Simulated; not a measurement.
# Quasi-harmonic thermodynamics of AlP (F-43m)

Wanted: α(T), C_P(T) and B(T) of AlP in the quasi-harmonic approximation.

Measurements to reproduce:
- heat capacity C_P per formula unit 42 J/mol/K and bulk modulus 86 GPa near room temperature (given in “High-Throughput Prediction of Finite-Temperature Properties using the Quasi-Harmonic Approximation”, 2016, arXiv:1603.06924)

Method: DFT LDA, scalar-relativistic, plane waves, PAW, in the first sound run; inputs show where later runs differ.

Most raw output is cut from this account.

The database entry behind the starting cell differs from later determinations by our own check (0.1 to 0.3 % short, probably kX units), so it need not match the best structure at ambient conditions.

### Step 1. Starting point

The structure is cubic, space group F-43m (No. 216). The conventional cell has a = 5.451 Å, b = 5.451 Å, c = 5.451 Å, α = 90.00°, β = 90.00°, γ = 90.00°. Nearest to Al lie 4 P at 2.36 Å. P has 4 Al at 2.36 Å nearest. Farther neighbours are not listed.

Structure file:

```cif
data_structure
_symmetry_space_group_name_H-M 'F-43m'
_symmetry_Int_Tables_number 216
_cell_length_a 5.4510
_cell_length_b 5.4510
_cell_length_c 5.4510
_cell_angle_alpha 90.000
_cell_angle_beta 90.000
_cell_angle_gamma 90.000
_cell_volume 161.97
loop_
_atom_site_label
_atom_site_type_symbol
_atom_site_symmetry_multiplicity
_atom_site_Wyckoff_symbol
_atom_site_fract_x
_atom_site_fract_y
_atom_site_fract_z
_atom_site_occupancy
Al1 Al 4 a 0.00000 0.00000 0.00000 1
P1 P 4 d 0.25000 0.25000 0.75000 1
```

### Step 2. A first coarse run

Before spending time, one coarse run tells the gap and the pressure of the starting cell.

File input.yaml:

```yaml
crystal:
  lattice:
    - [0.0, 2.7255, 2.7255]
    - [2.7255, 0.0, 2.7255]
    - [2.7255, 2.7255, 0.0]
  atoms:
    - { symbol: Al, position: [0.0, 0.0, 0.0] }
    - { symbol: P, position: [0.25, 0.25, 0.25] }
kpoints:
  mp_grid: { grid: [6, 6, 6] }
hamiltonian:
  xc: lda
scf:
  occupations: { method: gaussian, width: 0.1 }
output:
  forces: true
  stress: true
  eigenvalues: true
```

Run with:

```sh
> dft run input.yaml --threads 4 --pin off --max-ram 16384MiB --backend cpu --events-out ev --progress --plain --runs-dir out
```

It took 0.28 s on 4 threads of Arm Neoverse V2, shared host; peak memory 0.26 GiB.

Numbers from this step:

```yaml
pressure: -0.7946 GPa
gap_on_the_k_mesh: 1.433 eV
volume_per_atom: 20.25 Å³
```

The start is under -0.79 GPa at this level and looks like an insulator or semiconductor on this mesh.

### Step 3. Relaxation

Phonons are second derivatives about a minimum, so cell and atoms are relaxed first, inside the symmetry of the start.

input.yaml, the sections that differ from step 2:

```yaml
kpoints:
  mp_grid: { grid: [8, 8, 8] }
scf:
  occupations: { method: gaussian, width: 0.02 }
output:
  forces: true
  stress: true
  eigenvalues: true
  write_density: true
  write_potential: true
  elf: true
  volumetric_format: npy
relax:
  adjacent_minimum: "off"
  f_tol: 0.005
  max_steps: 80
  cell: { stress_tol: 0.05 }
# crystal, hamiltonian: as in step 2
```

Run time: 1.4 s. Hardware: 4 threads; peak memory 0.31 GiB.

The steps of the relaxation:

| step | energy less that of the first step (eV) | largest force component (eV/Å) | pressure (GPa) | volume (Å³) |
| --- | --- | --- | --- | --- |
| 1 | 0.0000 | 0.0000 | -0.83 | 40.49 |
| 2 | -0.0010 | 0.0000 | -0.22 | 40.21 |
| 3 | -0.0011 | 0.0000 | 0.00 | 40.11 |
| 4* | -0.0010 | 0.0000 | 0.00 | 40.11 |

Relaxation steps marked * repeat the geometry before them on a plane-wave basis chosen anew for their cell, so energy and pressure can jump there.

The run keeps the 24 symmetry operations that it works with, so distortions that break them were not tested.

| conventional cell, symmetrised | before | after | change |
| --- | --- | --- | --- |
| a (Å) | 5.451 | 5.434 | -0.3 % |
| b (Å) | 5.451 | 5.434 | -0.3 % |
| c (Å) | 5.451 | 5.434 | -0.3 % |
| volume (Å³/atom) | 20.25 | 20.06 | -0.9 % |

The relaxed structure:

```xyz
2
Lattice="0.0000 2.7170 2.7170 2.7170 0.0000 2.7170 2.7170 2.7170 0.0000" Properties=species:S:1:pos:R:3 pbc="T T T"
Al    0.0000    0.0000    0.0000
P     1.3585    1.3585    1.3585
```

Numbers from this step:

* pressure: -0.001025 GPa
* gap on the k-mesh: 1.419 eV
* volume per atom: 20.06 Å³

ELF in the ac plane of a cell with a along [110], b along [-110] and c along [001] of the cube at fractional y = 0.000, with atoms of Al and P within 0.2 Å of it. It is the smooth field of the valence electrons, not physical close to the nuclei.

Ten even steps from '0' (0.02) to '9' (0.93), each cell a mean:
```
038988898200699889960
279987899724999779994
479941599745997227995
258710278524784005873
136753576311576446741
014688764100257887520
001467641000035775300
000123210000002332000
000000000000000000000
110000000111000000001
321000001232210000122
322100012333210000123
012221222100122112210
104655563010256556510
```
Columns run along a (7.7 Å), rows up along c (5.4 Å), edges of the conventional cell, whose origin can differ from the input's. Atoms in or near the plane, at fractional coordinates: Al at (0.50, 0.00), Al at (0.00, 0.00), P at (0.75, 0.75), P at (0.25, 0.75).

Electrostatic potential energy in the ac plane of a cell with a along [110], b along [-110] and c along [001] of the cube at fractional y = 0.000, with atoms of Al and P within 0.2 Å of it. With pseudopotentials it is smooth inside the atoms' cores, unlike the true potential.

Ten even steps from '0' (-56 eV) to '9' (10 eV), each cell a mean:
```
867888887687689889867
678854688766787447876
888610168888873003888
998500058999972002799
999721379999985115899
999977799999998778999
999999999999999999999
999999999999999999999
999999999999999999999
999999999999999999999
999999999999999999999
789999998877899999987
767999997676789999876
877899987788689999868
```
Columns run along a (7.7 Å; values clipped at the 3rd and 97th percentile), rows up along c (5.4 Å), edges of the conventional cell, whose origin can differ from the input's. Atoms in or near the plane, at fractional coordinates: Al at (0.50, 0.00), Al at (0.00, 0.00), P at (0.75, 0.75), P at (0.25, 0.75).

Valence density in the ac plane of a cell with a along [110], b along [-110] and c along [001] of the cube at fractional y = 0.000, with atoms of Al and P within 0.2 Å of it. It is the smooth field of the valence electrons, not physical close to the nuclei.

Values in e/Å³, 8 rows by 16 columns, each cell a mean:
```
0.12 0.29 0.45 0.51 0.51 0.48 0.36 0.15 0.12 0.29 0.45 0.51 0.51 0.48 0.36 0.15
0.18 0.34 0.68 0.52 0.37 0.72 0.45 0.21 0.18 0.34 0.68 0.52 0.37 0.72 0.45 0.21
0.08 0.18 0.46 0.52 0.47 0.54 0.26 0.09 0.08 0.18 0.46 0.52 0.47 0.54 0.26 0.09
0.03 0.06 0.17 0.32 0.36 0.22 0.09 0.04 0.03 0.06 0.17 0.32 0.36 0.22 0.09 0.04
0.03 0.04 0.05 0.07 0.07 0.06 0.04 0.03 0.03 0.04 0.05 0.07 0.07 0.06 0.04 0.03
0.08 0.06 0.04 0.03 0.03 0.03 0.05 0.08 0.08 0.06 0.04 0.03 0.03 0.03 0.05 0.08
0.16 0.12 0.07 0.04 0.03 0.05 0.10 0.15 0.16 0.12 0.07 0.04 0.03 0.05 0.10 0.15
0.08 0.13 0.16 0.12 0.12 0.14 0.16 0.09 0.08 0.13 0.16 0.12 0.12 0.14 0.16 0.09
```
Columns run along a (7.7 Å), rows up along c (5.4 Å), edges of the conventional cell, whose origin can differ from the input's. Atoms in or near the plane, at fractional coordinates: Al at (0.50, 0.00), Al at (0.00, 0.00), P at (0.75, 0.75), P at (0.25, 0.75).

The relaxation ends with a pressure of 0.00 GPa.

### Step 4. Relaxing to small residual forces and stress

The relaxation is repeated with tighter thresholds on force and stress, since phonons are sensitive to what is left; a change of mesh or smearing in the input moves the cell too.

File input.yaml:

```yaml
crystal:
  lattice:
    - [0.0, 2.7169780655, 2.7169780655]
    - [2.7169780655, 0.0, 2.7169780655]
    - [2.7169780655, 2.7169780655, 0.0]
  atoms:
    - { symbol: Al, position: [0.0, 0.0, 0.0] }
    - { symbol: P, position: [0.25, 0.25, 0.25] }
kpoints:
  mp_grid: { grid: [8, 8, 8] }
hamiltonian:
  xc: lda
scf:
  occupations: { method: fixed }
output:
  forces: true
  stress: true
  eigenvalues: true
relax:
  adjacent_minimum: "off"
  f_tol: 0.001
  max_steps: 60
  cell: { stress_tol: 0.01 }
```

It took 0.74 s on 4 threads; peak memory 0.29 GiB.

Little changed from the start: no atom moved by 0.005 Å and no cell edge by 0.1 %.

Numbers from this step:

| Quantity | Value |
| --- | --- |
| pressure | -0.001030 GPa |

The residual pressure is -0.0010 GPa, small enough for phonons.

### Step 5. The quasi-harmonic study, functional LDA, q-mesh 2×2×2

The study relaxes the crystal at several strains, solves the phonons on some of them and minimises the free energy at each temperature (static energy, vibrations, the electrons in a metal, and PV under a set pressure); the q-mesh sets how far the force constants reach.

input.yaml, the sections that differ from step 4:

```yaml
output:
  eigenvalues: true
phonons:
  method: dfpt
  qmesh: [2, 2, 2]
  temperatures: { t_max: 800.0, t_step: 50 }
  thermal_expansion: {}
# crystal, kpoints, hamiltonian, scf: as in step 4
# relax: removed
```

Wall time 40 s (4 threads); peak memory 0.53 GiB; 2.3 min of CPU time.

Numbers from this step:

```yaml
pressure: -0.006007 GPa
gap_on_the_k_mesh: 1.420 eV
volume_expansion_coefficient_at_298_k: 6.045 1e-6/K
c_p_at_298_k: 20.51 J/mol-atom/K
entropy_at_298_k: 21.50 J/mol-atom/K
isothermal_bulk_modulus_at_298_k: 86.59 GPa
grueneisen_parameter_at_298_k: 0.3099
volume_at_298_k: 20.15 Å³/atom
principal_linear_expansion_coefficients_at_298_k: 2.015, 2.015, 2.015 1e-6/K
```

Strained cells of the study; zero-point energy where phonons were solved; the pressures are stresses at a fixed cutoff and can carry an offset from the finite basis. Expansion cells, by row:

| cell | \|a\| (Å) | \|b\| (Å) | \|c\| (Å) | V (Å³/atom) | E - E_lowest (meV/atom) | pressure, compression positive (GPa) | gap (eV) | zero-point energy (meV/atom) |
| --- | --- | --- | --- | --- | --- | --- | --- | --- |
| 1 | 3.842 | 3.842 | 3.842 | 20.06 | 0 | -0.014 | 1.42 | - |
| 2 | 3.873 | 3.873 | 3.873 | 20.54 | 3.184 | -2.063 | 1.465 | - |
| 3 | 3.812 | 3.812 | 3.812 | 19.58 | 3.258 | 2.247 | 1.372 | - |
| 4 | 3.843 | 3.843 | 3.843 | 20.06 | 0 | -0.027 | 1.42 | 56.39 |
| 5 | 3.862 | 3.862 | 3.862 | 20.36 | 1.283 | -1.332 | 1.448 | 55.6 |
| 6 | 3.852 | 3.852 | 3.852 | 20.2 | 0.291 | -0.646 | 1.433 | 56.02 |
| 7 | 3.869 | 3.869 | 3.869 | 20.48 | 2.485 | -1.832 | 1.46 | 55.28 |
| 8 | 3.804 | 3.804 | 3.804 | 19.47 | 5.087 | 2.837 | 1.36 | - |
| 9 | 3.823 | 3.823 | 3.823 | 19.76 | 1.241 | 1.362 | 1.391 | - |
| 10 | 3.883 | 3.883 | 3.883 | 20.7 | 5.513 | -2.676 | 1.479 | - |

Quasi-harmonic; a, b, c are the run's own cell vectors. Expansion, by row:

| T (K) | a (Å) | b (Å) | c (Å) | alpha (deg) | beta (deg) | gamma (deg) | cell volume (Å³/cell) | alpha_a (1e-6/K) | alpha_b (1e-6/K) | alpha_c (1e-6/K) | alpha_V (1e-6/K) | C_P (J/mol-atom/K) | C_V (J/mol-atom/K) | S (J/mol-atom/K) | B_T (GPa) | B_S (GPa) | Grueneisen | extrapolation | fit error (1e-6/K) |
| --- | --- | --- | --- | --- | --- | --- | --- | --- | --- | --- | --- | --- | --- | --- | --- | --- | --- | --- | --- |
| 0 | 3.848 | 3.848 | 3.848 | 60 | 60 | 60 | 40.3 | 0 | 0 | 0 | 0 | 0 | 0 | 0 | 88.6 | 88.6 | - | 0 | 0 |
| 50 | 3.848 | 3.848 | 3.848 | 60 | 60 | 60 | 40.3 | -1.15 | -1.15 | -1.15 | -3.45 | 3.261 | 3.26 | 1.394 | 88.55 | 88.56 | -1.138 | 0 | 0 |
| 100 | 3.848 | 3.848 | 3.848 | 60 | 60 | 60 | 40.29 | -1.44 | -1.44 | -1.44 | -4.31 | 8.533 | 8.531 | 5.292 | 88.34 | 88.36 | -0.541 | 0 | 0 |
| 150 | 3.848 | 3.848 | 3.848 | 60 | 60 | 60 | 40.28 | -0.37 | -0.37 | -0.37 | -1.1 | 13.28 | 13.28 | 9.684 | 87.99 | 87.99 | -0.088 | 0 | 0 |
| 200 | 3.848 | 3.848 | 3.848 | 60 | 60 | 60 | 40.29 | 0.7 | 0.7 | 0.7 | 2.1 | 16.74 | 16.74 | 14.01 | 87.56 | 87.56 | 0.133 | 0 | 0 |
| 250 | 3.848 | 3.848 | 3.848 | 60 | 60 | 60 | 40.29 | 1.48 | 1.48 | 1.48 | 4.45 | 19.04 | 19.03 | 18.01 | 87.08 | 87.1 | 0.247 | 0 | 0 |
| 298.1 | 3.848 | 3.848 | 3.848 | 60 | 60 | 60 | 40.3 | 2.02 | 2.02 | 2.02 | 6.05 | 20.51 | 20.5 | 21.5 | 86.59 | 86.64 | 0.31 | 0 | 0.01 |
| 300 | 3.848 | 3.848 | 3.848 | 60 | 60 | 60 | 40.3 | 2.03 | 2.03 | 2.03 | 6.1 | 20.56 | 20.55 | 21.63 | 86.57 | 86.62 | 0.312 | 0 | 0.01 |
| 350 | 3.849 | 3.849 | 3.849 | 60 | 60 | 60 | 40.32 | 2.42 | 2.42 | 2.42 | 7.27 | 21.59 | 21.57 | 24.88 | 86.06 | 86.14 | 0.352 | 0 | 0.01 |
| 400 | 3.849 | 3.849 | 3.849 | 60 | 60 | 60 | 40.33 | 2.71 | 2.71 | 2.71 | 8.14 | 22.32 | 22.29 | 27.81 | 85.54 | 85.64 | 0.379 | 0 | 0.01 |
| 450 | 3.85 | 3.85 | 3.85 | 60 | 60 | 60 | 40.35 | 2.93 | 2.93 | 2.93 | 8.8 | 22.84 | 22.8 | 30.47 | 85.01 | 85.15 | 0.398 | 0 | 0.01 |
| 500 | 3.85 | 3.85 | 3.85 | 60 | 60 | 60 | 40.37 | 3.11 | 3.11 | 3.11 | 9.32 | 23.23 | 23.19 | 32.9 | 84.48 | 84.65 | 0.413 | 0 | 0.01 |
| 550 | 3.851 | 3.851 | 3.851 | 60 | 60 | 60 | 40.39 | 3.25 | 3.25 | 3.25 | 9.75 | 23.53 | 23.48 | 35.13 | 83.96 | 84.15 | 0.424 | 0 | 0.01 |
| 600 | 3.852 | 3.852 | 3.852 | 60 | 60 | 60 | 40.41 | 3.37 | 3.37 | 3.37 | 10.11 | 23.76 | 23.7 | 37.18 | 83.43 | 83.65 | 0.433 | 0 | 0.01 |
| 650 | 3.852 | 3.852 | 3.852 | 60 | 60 | 60 | 40.43 | 3.48 | 3.48 | 3.48 | 10.43 | 23.95 | 23.88 | 39.09 | 82.9 | 83.15 | 0.441 | 0 | 0.02 |
| 700 | 3.853 | 3.853 | 3.853 | 60 | 60 | 60 | 40.45 | 3.57 | 3.57 | 3.57 | 10.7 | 24.1 | 24.02 | 40.88 | 82.38 | 82.65 | 0.447 | 0 | 0.02 |
| 750 | 3.854 | 3.854 | 3.854 | 60 | 60 | 60 | 40.47 | 3.65 | 3.65 | 3.65 | 10.95 | 24.23 | 24.14 | 42.54 | 81.85 | 82.16 | 0.453 | 0 | 0.02 |
| 800 | 3.854 | 3.854 | 3.854 | 60 | 60 | 60 | 40.49 | 3.73 | 3.73 | 3.73 | 11.18 | 24.33 | 24.23 | 44.11 | 81.33 | 81.66 | 0.458 | 0 | 0.01 |

Table of expansion coefficient by temperature; values in 1e-6/K:

| temperature (K) | volume | principal 1 |
| --- | --- | --- |
| 0 | 0 | 0 |
| 50 | -3.45 | -1.15 |
| 100 | -4.31 | -1.44 |
| 150 | -1.1 | -0.37 |
| 200 | 2.1 | 0.7 |
| 250 | 4.45 | 1.48 |
| 298 | 6.05 | 2.02 |
| 300 | 6.1 | 2.03 |
| 350 | 7.27 | 2.42 |
| 400 | 8.14 | 2.71 |
| 450 | 8.8 | 2.93 |
| 500 | 9.32 | 3.11 |
| 550 | 9.75 | 3.25 |
| 600 | 10.1 | 3.37 |
| 650 | 10.4 | 3.48 |
| 700 | 10.7 | 3.57 |
| 750 | 10.9 | 3.65 |
| 800 | 11.2 | 3.73 |

At 298 K the volume expansion is 6.05 × 10⁻⁶/K and B_T is 86.6 GPa. The log warns that this q-mesh is too narrow, so the figure can be far off. The program raised the cutoff to 487.2 eV by itself: with no cutoff typed, the study takes about 1.16 times the default for its relaxations and scales it with the volume for the phonons.

### Step 6. Phonons on strained cells, q-mesh 4×4×4

input.yaml: that of step 5 with these lines changed.

```diff
@@ -18,3 +18,3 @@
   method: dfpt
-  qmesh: [2, 2, 2]
+  qmesh: [4, 4, 4]
   temperatures: { t_max: 800.0, t_step: 50 }
```

Run time: 2.7 min. Hardware: 4 threads; peak memory 0.8 GiB; 10 min of CPU time.

This step gave:

```yaml
volume_expansion_coefficient_at_298_k: 8.983 1e-6/K
c_p_at_298_k: 20.57 J/mol-atom/K
entropy_at_298_k: 21.09 J/mol-atom/K
isothermal_bulk_modulus_at_298_k: 86.86 GPa
grueneisen_parameter_at_298_k: 0.4613
volume_at_298_k: 20.17 Å³/atom
principal_linear_expansion_coefficients_at_298_k: 2.994, 2.994, 2.994 1e-6/K
```

Strained cells of the study; zero-point energy where phonons were solved; the pressures are stresses at a fixed cutoff and can carry an offset from the finite basis. Expansion cells, by row:

| cell | \|a\| (Å) | \|b\| (Å) | \|c\| (Å) | V (Å³/atom) | E - E_lowest (meV/atom) | pressure, compression positive (GPa) | gap (eV) | zero-point energy (meV/atom) |
| --- | --- | --- | --- | --- | --- | --- | --- | --- |
| 1 | 3.842 | 3.842 | 3.842 | 20.06 | 0 | -0.014 | 1.42 | - |
| 2 | 3.873 | 3.873 | 3.873 | 20.54 | 3.184 | -2.063 | 1.465 | - |
| 3 | 3.812 | 3.812 | 3.812 | 19.58 | 3.258 | 2.247 | 1.372 | - |
| 4 | 3.843 | 3.843 | 3.843 | 20.06 | 0 | -0.027 | 1.42 | 56.38 |
| 5 | 3.862 | 3.862 | 3.862 | 20.36 | 1.283 | -1.332 | 1.448 | 55.55 |
| 6 | 3.852 | 3.852 | 3.852 | 20.2 | 0.291 | -0.646 | 1.433 | 55.99 |
| 7 | 3.869 | 3.869 | 3.869 | 20.48 | 2.485 | -1.832 | 1.46 | 55.22 |
| 8 | 3.804 | 3.804 | 3.804 | 19.47 | 5.087 | 2.837 | 1.36 | - |
| 9 | 3.823 | 3.823 | 3.823 | 19.76 | 1.241 | 1.362 | 1.391 | - |
| 10 | 3.883 | 3.883 | 3.883 | 20.7 | 5.513 | -2.676 | 1.479 | - |

Quasi-harmonic; a, b, c are the run's own cell vectors. Expansion, by row:

| T (K) | a (Å) | b (Å) | c (Å) | alpha (deg) | beta (deg) | gamma (deg) | cell volume (Å³/cell) | alpha_a (1e-6/K) | alpha_b (1e-6/K) | alpha_c (1e-6/K) | alpha_V (1e-6/K) | C_P (J/mol-atom/K) | C_V (J/mol-atom/K) | S (J/mol-atom/K) | B_T (GPa) | B_S (GPa) | Grueneisen | extrapolation | fit error (1e-6/K) |
| --- | --- | --- | --- | --- | --- | --- | --- | --- | --- | --- | --- | --- | --- | --- | --- | --- | --- | --- | --- |
| 0 | 3.849 | 3.849 | 3.849 | 60 | 60 | 60 | 40.31 | 0 | 0 | 0 | 0 | 0 | 0 | 0 | 88.61 | 88.61 | - | 0 | 0 |
| 50 | 3.849 | 3.849 | 3.849 | 60 | 60 | 60 | 40.31 | -0.63 | -0.63 | -0.63 | -1.9 | 2.93 | 2.93 | 1.105 | 88.58 | 88.59 | -0.699 | 0 | 0 |
| 100 | 3.848 | 3.848 | 3.848 | 60 | 60 | 60 | 40.3 | -0.64 | -0.64 | -0.64 | -1.91 | 8.457 | 8.457 | 4.857 | 88.42 | 88.43 | -0.242 | 0 | 0 |
| 150 | 3.848 | 3.848 | 3.848 | 60 | 60 | 60 | 40.3 | 0.54 | 0.54 | 0.54 | 1.61 | 13.31 | 13.31 | 9.242 | 88.13 | 88.13 | 0.13 | 0 | 0 |
| 200 | 3.849 | 3.849 | 3.849 | 60 | 60 | 60 | 40.31 | 1.65 | 1.65 | 1.65 | 4.95 | 16.8 | 16.79 | 13.58 | 87.74 | 87.76 | 0.314 | 0 | 0 |
| 250 | 3.849 | 3.849 | 3.849 | 60 | 60 | 60 | 40.32 | 2.45 | 2.45 | 2.45 | 7.36 | 19.1 | 19.09 | 17.6 | 87.3 | 87.36 | 0.408 | 0 | 0.01 |
| 298.1 | 3.85 | 3.85 | 3.85 | 60 | 60 | 60 | 40.34 | 2.99 | 2.99 | 2.99 | 8.98 | 20.57 | 20.55 | 21.09 | 86.86 | 86.96 | 0.461 | 0 | 0.01 |
| 300 | 3.85 | 3.85 | 3.85 | 60 | 60 | 60 | 40.34 | 3.01 | 3.01 | 3.01 | 9.04 | 20.62 | 20.59 | 21.22 | 86.84 | 86.95 | 0.463 | 0 | 0.01 |
| 350 | 3.85 | 3.85 | 3.85 | 60 | 60 | 60 | 40.36 | 3.41 | 3.41 | 3.41 | 10.23 | 21.65 | 21.61 | 24.48 | 86.37 | 86.52 | 0.497 | 0 | 0.01 |
| 400 | 3.851 | 3.851 | 3.851 | 60 | 60 | 60 | 40.38 | 3.7 | 3.7 | 3.7 | 11.11 | 22.37 | 22.32 | 27.42 | 85.89 | 86.08 | 0.52 | 0 | 0.01 |
| 450 | 3.852 | 3.852 | 3.852 | 60 | 60 | 60 | 40.4 | 3.93 | 3.93 | 3.93 | 11.79 | 22.9 | 22.83 | 30.09 | 85.4 | 85.64 | 0.536 | 0 | 0.01 |
| 500 | 3.852 | 3.852 | 3.852 | 60 | 60 | 60 | 40.43 | 4.11 | 4.11 | 4.11 | 12.32 | 23.29 | 23.21 | 32.52 | 84.92 | 85.2 | 0.549 | 0 | 0.01 |
| 550 | 3.853 | 3.853 | 3.853 | 60 | 60 | 60 | 40.45 | 4.25 | 4.25 | 4.25 | 12.76 | 23.59 | 23.5 | 34.76 | 84.43 | 84.76 | 0.558 | 0 | 0.01 |
| 600 | 3.854 | 3.854 | 3.854 | 60 | 60 | 60 | 40.48 | 4.38 | 4.38 | 4.38 | 13.13 | 23.82 | 23.72 | 36.82 | 83.94 | 84.31 | 0.566 | 0 | 0.01 |
| 650 | 3.855 | 3.855 | 3.855 | 60 | 60 | 60 | 40.51 | 4.48 | 4.48 | 4.48 | 13.45 | 24.02 | 23.89 | 38.73 | 83.45 | 83.87 | 0.573 | 0 | 0.01 |
| 700 | 3.856 | 3.856 | 3.856 | 60 | 60 | 60 | 40.53 | 4.58 | 4.58 | 4.58 | 13.74 | 24.17 | 24.04 | 40.52 | 82.96 | 83.42 | 0.579 | 0 | 0.01 |
| 750 | 3.857 | 3.857 | 3.857 | 60 | 60 | 60 | 40.56 | 4.67 | 4.67 | 4.67 | 14 | 24.3 | 24.15 | 42.19 | 82.47 | 82.98 | 0.584 | 0 | 0.01 |
| 800 | 3.858 | 3.858 | 3.858 | 60 | 60 | 60 | 40.59 | 4.74 | 4.74 | 4.74 | 14.23 | 24.41 | 24.25 | 43.77 | 81.99 | 82.54 | 0.588 | 0 | 0.01 |

Expansion coefficient against temperature; values in 1e-6/K:

| temperature (K) | volume | principal 1 |
| --- | --- | --- |
| 0 | 0 | 0 |
| 50 | -1.9 | -0.63 |
| 100 | -1.91 | -0.64 |
| 150 | 1.61 | 0.54 |
| 200 | 4.95 | 1.65 |
| 250 | 7.36 | 2.45 |
| 298 | 8.98 | 2.99 |
| 300 | 9.04 | 3.01 |
| 350 | 10.2 | 3.41 |
| 400 | 11.1 | 3.7 |
| 450 | 11.8 | 3.93 |
| 500 | 12.3 | 4.11 |
| 550 | 12.8 | 4.25 |
| 600 | 13.1 | 4.38 |
| 650 | 13.4 | 4.48 |
| 700 | 13.7 | 4.58 |
| 750 | 14 | 4.67 |
| 800 | 14.2 | 4.74 |

Changing the q-mesh (2×2×2 → 4×4×4) takes the volume expansion at 298 K from 6.05 to 8.98 × 10⁻⁶/K and B_T from 86.6 to 86.9 GPa.

(Part 1 of 2 ends here.)

[Logs are printed without paths, hosts, clocks, repeated set-up lines and the standing remarks that a program may print on its own settings, such as how far it seeks lower states.]

[Hosts, paths, dates, database ids (printed as entryN), source tags and the programs' standing remarks are cut or masked in the printed files.]

[A step with changed settings may run another functional than the one named; its input shows which.]
